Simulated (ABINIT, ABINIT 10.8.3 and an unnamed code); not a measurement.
**Do two plane-wave codes agree on CO2 (Cmce)?**

Wanted: a cross-check of GW on CO2 (Cmce) between programs and kinds of potentials.

Calculated with ABINIT 10.8.3 and the unnamed code; PBEsol and many-body steps on it, plane waves.

This is a report of a sequence of runs, with most program output left out.

### Step 1. Starting point

Symmetry: Cmce, No. 64, orthorhombic system. Conventional cell: a = 5.272 Å, b = 4.775 Å, c = 6.587 Å, α = 90.00°, β = 90.00°, γ = 90.00°. Nearest to C lie 2 O at 1.17 Å. Nearest to O lie 1 C at 1.17 Å. Farther neighbours and most contacts between anions are not listed.

As a file:

```cif
data_structure
_symmetry_space_group_name_H-M 'Cmce'
_symmetry_Int_Tables_number 64
_cell_length_a 5.2718
_cell_length_b 4.7748
_cell_length_c 6.5872
_cell_angle_alpha 90.000
_cell_angle_beta 90.000
_cell_angle_gamma 90.000
_cell_volume 165.81
loop_
_atom_site_label
_atom_site_type_symbol
_atom_site_symmetry_multiplicity
_atom_site_Wyckoff_symbol
_atom_site_fract_x
_atom_site_fract_y
_atom_site_fract_z
_atom_site_occupancy
C1 C 4 a 0.00000 0.00000 0.00000 1
O1 O 8 f 0.50000 0.69349 0.89184 1
```

The cell and positions are those that the Materials Project relaxed with its own functionals (PBE, PBE+U or r2SCAN), kept fixed.

### Step 2. Empty states on the mesh, 4×4×2 mesh, 435 bands

This step: ABINIT 10.8.3; DFT, PBEsol, plane waves, norm-conserving pseudopotentials.

The sums over transitions need many empty states on a uniform mesh; this step solves for them.

The input, run.abi:

```
acell 3*1.0 Angstrom
rprim 
  2.635911230000 -2.387378120000 0.000000000000
  2.635911230000 2.387378120000 0.000000000000
  0.000000000000 0.000000000000 6.587174910000
ntypat 2
znucl 6 8
natom 6
typat 1 1 2 2 2 2
xred 
  0.000000000000 0.000000000000 0.000000000000
  0.500000000000 0.500000000000 0.500000000000
  0.806508570000 0.193491430000 0.891843390000
  0.193491430000 0.806508570000 0.108156610000
  0.693491430000 0.306508570000 0.391843390000
  0.306508570000 0.693491430000 0.608156610000
pp_dirpath "pseudos"
pseudos "C.upf, O.upf"
ecut 37
ngkpt 4 4 2
nshiftk 1
shiftk 0 0 0
kptopt 1
chksymbreak 0
iscf -2
irdden 1
istwfk *1
nband 435
nbdbuf 38
tolwfr 1e-09
nstep 60
prtvol 0
indata_prefix "in"
outdata_prefix "out"
tmpdata_prefix "tmp"
```

The run is started by

```sh
$ OMP_NUM_THREADS=1 mpirun -n 8 abinit run.abi > log
```

On 8 MPI ranks of Arm Neoverse N1, shared host.

This step gave:

```yaml
gap: 6.582 eV
k_of_the_valence_top: 0.5, 0.5, 0
k_of_the_conduction_bottom: 0, 0, 0
least_direct_gap: 7.142 eV
k_points_computed: 14
lowest_point_of_the_top_converged_band_above_the_valence_top: 156.4053 eV
```

On this mesh the gap is 6.582 eV.

The density comes from a self-consistent run that is not shown.

### Step 3. Screening, 4×4×2 mesh, 171 bands, screening to 141.5 eV

The RPA dielectric matrix is built and inverted for each q.

This step: RPA screening on PBEsol, plane waves, norm-conserving pseudopotentials.

Edit run.abi of step 2 so:

```diff
@@ -24,10 +24,11 @@
 chksymbreak 0
-iscf -2
-irdden 1
 istwfk *1
-nband 435
-nbdbuf 38
-tolwfr 1e-09
-nstep 60
-prtvol 0
+occopt 1
+irdwfk 1
+optdriver 3
+nband 171
+ecuteps 5.2
+inclvkb 2
+awtr 1
+symchi 1
 indata_prefix "in"
```

Hardware: 8 MPI ranks.

Numbers from this step:

```
ε∞ with local fields, on this mesh, along the program's q direction : 1.837
the same without local fields                                       : 2.233
plasma frequency                                                    : 23.07 eV
plane waves in the screening matrix                                 : 321
```

Local fields lower ε∞ by 18 %. On a Γ-centred mesh this coarse the value itself is usually too large, while a short band sum pulls it down.

### Step 4. ABINIT, norm-conserving, Godby-Needs plasmon pole

The self-energy is evaluated for the states that the input lists, and the levels follow from it, in one-shot runs by the linearised quasiparticle equation.

This step: G0W0 on PBEsol, plane waves, norm-conserving pseudopotentials.

Edit run.abi of step 3 so:

```diff
@@ -27,8 +27,17 @@
 irdwfk 1
-optdriver 3
+optdriver 4
 nband 171
+gwcalctyp 0
+ecutsigx 37
+symsigma 1
+nkptgw 2
+kptgw 
+  0.5000000000 0.5000000000 0.0000000000
+  0.0000000000 0.0000000000 0.0000000000
+bdgw 
+  15 18
+  15 18
 ecuteps 5.2
-inclvkb 2
-awtr 1
-symchi 1
+irdscr 1
+ppmodel 1
 indata_prefix "in"
```

Numbers from this step:

```
G0W0 gap on the points computed              : 10.20 eV
starting gap on the mesh                     : 6.582 eV
k of the valence top                         : 0.5, 0.5, 0
k of the conduction bottom                   : 0, 0, 0
Z at the valence top                         : 0.826
Z at the conduction bottom                   : 0.884
least direct G0W0 gap on the computed points : 10.91 eV
```

The gap on the mesh goes from 6.58 eV to 10.20 eV, a correction of +3.61 eV.

### Step 5. Screening, 4×4×2 mesh, 171 bands, screening to 141.5 eV

This step: RPA screening on PBEsol, plane waves, norm-conserving pseudopotentials.

Edit run.abi of step 4 so:

```diff
@@ -27,17 +27,14 @@
 irdwfk 1
-optdriver 4
+optdriver 3
 nband 171
-gwcalctyp 0
-ecutsigx 37
-symsigma 1
-nkptgw 2
-kptgw 
-  0.5000000000 0.5000000000 0.0000000000
-  0.0000000000 0.0000000000 0.0000000000
-bdgw 
-  15 18
-  15 18
 ecuteps 5.2
-irdscr 1
-ppmodel 1
+inclvkb 2
+awtr 1
+symchi 1
+gwcalctyp 2
+nfreqre 16
+freqremax 40 eV
+nfreqim 8
+spmeth 1
+nomegasf 120
 indata_prefix "in"
```

Hardware: 8 MPI ranks.

Numbers from this step:

| Item | Value |
| --- | --- |
| ε∞ with local fields, on this mesh, along the program's q direction | 1.838 |
| the same without local fields | 2.235 |
| plasma frequency | 23.07 eV |
| plane waves in the screening matrix | 321 |

### Step 6. ABINIT, norm-conserving, contour deformation

This step: G0W0 on PBEsol, plane waves, norm-conserving pseudopotentials.

Edit run.abi of step 5 so:

```diff
@@ -27,14 +27,17 @@
 irdwfk 1
-optdriver 3
+optdriver 4
 nband 171
+gwcalctyp 2
+ecutsigx 37
+symsigma 1
+nkptgw 2
+kptgw 
+  0.5000000000 0.5000000000 0.0000000000
+  0.0000000000 0.0000000000 0.0000000000
+bdgw 
+  15 18
+  15 18
 ecuteps 5.2
-inclvkb 2
-awtr 1
-symchi 1
-gwcalctyp 2
-nfreqre 16
-freqremax 40 eV
-nfreqim 8
-spmeth 1
-nomegasf 120
+irdscr 1
+gwmem 01
 indata_prefix "in"
```

Numbers from this step:

```yaml
g0w0_gap_on_the_points_computed: 10.22 eV
starting_gap_on_the_mesh: 6.582 eV
k_of_the_valence_top: 0.5, 0.5, 0
k_of_the_conduction_bottom: 0, 0, 0
z_at_the_valence_top: 0.816
z_at_the_conduction_bottom: 0.88
least_direct_g0w0_gap_on_the_computed_points: 10.91 eV
```

Against G0W0 in ABINIT (4×4×2 mesh, 171 bands, screening to 141.5 eV, Godby-Needs plasmon pole), the gap moves by +0.021 eV.

### Step 7. The unnamed code, norm-conserving, Godby-Needs plasmon pole

This step: unnamed code; G0W0 on PBEsol, plane waves, norm-conserving pseudopotentials.

G0W0 replaces the xc potential by the self-energy, built once from these orbitals. Only a window of levels is corrected, while the sums run over the empty bands that the input names.

The input, input.yaml:

```yaml
crystal:
  lattice:
    - [2.63591123, -2.38737812, 0.0]
    - [2.63591123, 2.38737812, 0.0]
    - [0.0, 0.0, 6.58717491]
  atoms:
    - { symbol: C, position: [0.0, 0.0, 0.0] }
    - { symbol: C, position: [0.5, 0.5, 0.5] }
    - { symbol: O, position: [0.80650857, 0.19349143, 0.89184339] }
    - { symbol: O, position: [0.19349143, 0.80650857, 0.10815661] }
    - { symbol: O, position: [0.69349143, 0.30650857, 0.39184339] }
    - { symbol: O, position: [0.30650857, 0.69349143, 0.60815661] }
kpoints:
  mp_grid: { grid: [4, 4, 2] }
hamiltonian:
  xc: pbesol
  pseudopotentials: { kind: nc, accuracy: standard }
scf:
  occupations: { method: fixed }
gw:
  n_empty_bands: 155
  ecut_chi: 141.5
  qp_bands: [v2, c2]
  qp_kpoints: [[0.5, 0.5, 0.0], [0.0, 0.0, 0.0]]
  screening: { model: godby_needs }
  pair_densities: pseudo
  plasmon_pole_fit_frequency: 23.0697
basis:
  ecutwfc: 1006.82
```

The run is started by

```sh
$ dft run input.yaml --threads 8 --pin off --max-ram 14745MiB --backend cpu --events-out ev --progress --plain --runs-dir out
```

The job ended after 31 s (8 threads; peak memory 1.3 GiB).

This step gave:

| Property | Result |
| --- | --- |
| G0W0 gap on the points computed | 10.16 eV |
| starting gap on the mesh | 6.582 eV |
| Z at the valence top | 0.8223 |
| Z at the conduction bottom | 0.8814 |
| k of the valence top | -0.5, -0.5, 0 |
| k of the conduction bottom | 0, 0, 0 |
| gap by the linearised equation | 10.19 eV |

Against G0W0 in ABINIT (4×4×2 mesh, 171 bands, screening to 141.5 eV, Godby-Needs plasmon pole), the gap moves by −0.032 eV.

### Step 8. The unnamed code, PAW, contour deformation

This step: G0W0 on PBEsol, plane waves, PAW.

Edit input.yaml of step 7 so:

```diff
@@ -16,3 +16,2 @@
   xc: pbesol
-  pseudopotentials: { kind: nc, accuracy: standard }
 scf:
@@ -24,6 +23,2 @@
   qp_kpoints: [[0.5, 0.5, 0.0], [0.0, 0.0, 0.0]]
-  screening: { model: godby_needs }
-  pair_densities: pseudo
-  plasmon_pole_fit_frequency: 23.0697
-basis:
-  ecutwfc: 1006.82
+  screening: { model: contour_deformation }
```

Run time: 22 s. Hardware: 8 threads; peak memory 0.68 GiB.

Numbers from this step:

| Item | Value |
| --- | --- |
| G0W0 gap on the points computed | 10.21 eV |
| starting gap on the mesh | 6.548 eV |
| Z at the valence top | 0.8153 |
| Z at the conduction bottom | 0.8797 |
| k of the valence top | -0.5, -0.5, 0 |
| k of the conduction bottom | 0, 0, 0 |
| gap by the linearised equation | 10.26 eV |

Against G0W0 in ABINIT (4×4×2 mesh, 171 bands, screening to 141.5 eV, contour deformation), the gap moves by −0.003 eV.

### Step 9. The unnamed code, norm-conserving, contour deformation

This step: G0W0 on PBEsol, plane waves, norm-conserving pseudopotentials.

Edit input.yaml of step 8 so:

```diff
@@ -16,2 +16,3 @@
   xc: pbesol
+  pseudopotentials: { kind: nc, accuracy: standard }
 scf:
@@ -24 +25,4 @@
   screening: { model: contour_deformation }
+  pair_densities: pseudo
+basis:
+  ecutwfc: 1006.82
```

The job ended after 34 s (8 threads; peak memory 1.3 GiB; 4.2 min of CPU time).

This step gave:

* G0W0 gap on the points computed: 10.19 eV
* starting gap on the mesh: 6.582 eV
* k of the valence top: -0.5, -0.5, 0
* k of the conduction bottom: 0, 0, 0
* gap by the linearised equation: 10.23 eV

Against G0W0 in ABINIT (4×4×2 mesh, 171 bands, screening to 141.5 eV, contour deformation), the gap moves by −0.024 eV.

### Step 10. Side by side

Times are wall times on the hardware named with each run, good to a factor of about two.

```csv
run,mesh,bands,screening cutoff (eV),DFT gap (eV),gap on the mesh (eV),direct (eV),ε∞ used,time
"ABINIT, norm-conserving, Godby-Needs plasmon pole",4×4×2,171,141.5,6.582,10.195,10.911,1.84,-
"ABINIT, norm-conserving, contour deformation",4×4×2,171,141.5,6.582,10.216,10.915,1.84,-
"unnamed code, norm-conserving, Godby-Needs plasmon pole",4×4×2,171,141.5,6.582,10.163,-,1.95,31 s
"unnamed code, PAW, contour deformation",4×4×2,171,141.5,6.548,10.213,-,1.95,22 s
"unnamed code, norm-conserving, contour deformation",4×4×2,171,141.5,6.582,10.192,-,1.95,34 s
```

### Step 11. Summary of results

| Item | Value |
| --- | --- |
| ABINIT, norm-conserving, Godby-Needs plasmon pole | 10.195 eV |
| ABINIT, norm-conserving, contour deformation | 10.216 eV |
| unnamed code, norm-conserving, Godby-Needs plasmon pole | 10.163 eV |
| unnamed code, PAW, contour deformation | 10.213 eV |
| unnamed code, norm-conserving, contour deformation | 10.192 eV |
| known limits | not at the basis limit; coarse k mesh |

unnamed code, norm-conserving, Godby-Needs plasmon pole lies −0.032 eV from ABINIT, norm-conserving, Godby-Needs plasmon pole; the starts differ by +0.0002 eV and the shifts by −0.033 eV. The unnamed code solves the quasiparticle equation for its root while ABINIT linearises it; linearised, the unnamed code gives 10.187 eV, −0.008 eV from ABINIT. The unnamed code, PAW, contour deformation lies −0.003 eV from ABINIT, norm-conserving, contour deformation; the starts differ by −0.034 eV and the shifts by +0.031 eV. The unnamed code solves the quasiparticle equation for its root while ABINIT linearises it; linearised, the unnamed code gives 10.255 eV, +0.039 eV from ABINIT. The unnamed code, norm-conserving, contour deformation lies −0.024 eV from ABINIT, norm-conserving, contour deformation; the starts differ by +0.0002 eV and the shifts by −0.024 eV. The unnamed code solves the quasiparticle equation for its root while ABINIT linearises it; linearised, the unnamed code gives 10.234 eV, +0.018 eV from ABINIT. Rows with PAW differ in potentials and in the treatment of core-valence exchange; only pairs with norm-conserving files and the same frequency model test the programs themselves. The unnamed code builds its density on the GW mesh itself and its time holds the whole chain; ABINIT read a density from a denser mesh. Bands and cutoff are finite, so the gap is not at the basis limit. The miss can reach some tenths of an eV and take either sign; the mesh is an error of its own. In the G0W0 runs levels were corrected at 2 k points alone, so a gap called «on the mesh» is the least over those, and an edge elsewhere would be missed. The 4×4×2 mesh is coarse for this cell (its supercell is 13 Å along the shortest edge). The RPA ε∞ on it, from the PBEsol start, is 1.70, 1.99 and 2.15; such meshes misread the long-range screening, most where the gap is narrow.

[Paths, hosts, dates, memory and timing lines, banners, echoed tables and standing remarks are left out of the program output.]

[Logs are printed without paths, hosts, clocks, repeated set-up lines and the standing remarks that a program may print on its own settings, such as how far it seeks lower states.]

[Runs of the session that timed out or met a known fault of the program may be left out.]

[Hosts, paths, dates, database ids (printed as entryN), source tags and the programs' standing remarks are cut or masked in the printed files.]

[G0W0 gaps are taken among the corrected bands and points alone; a level outside them can change the order at an edge.]

[Where the unnamed code stands beside ABINIT at settings called matched, ABINIT's density can come from a denser mesh and the files from another edition; pairs whose starting gaps differed by over 0.03 eV were left out, so agreement reads better than it is.]
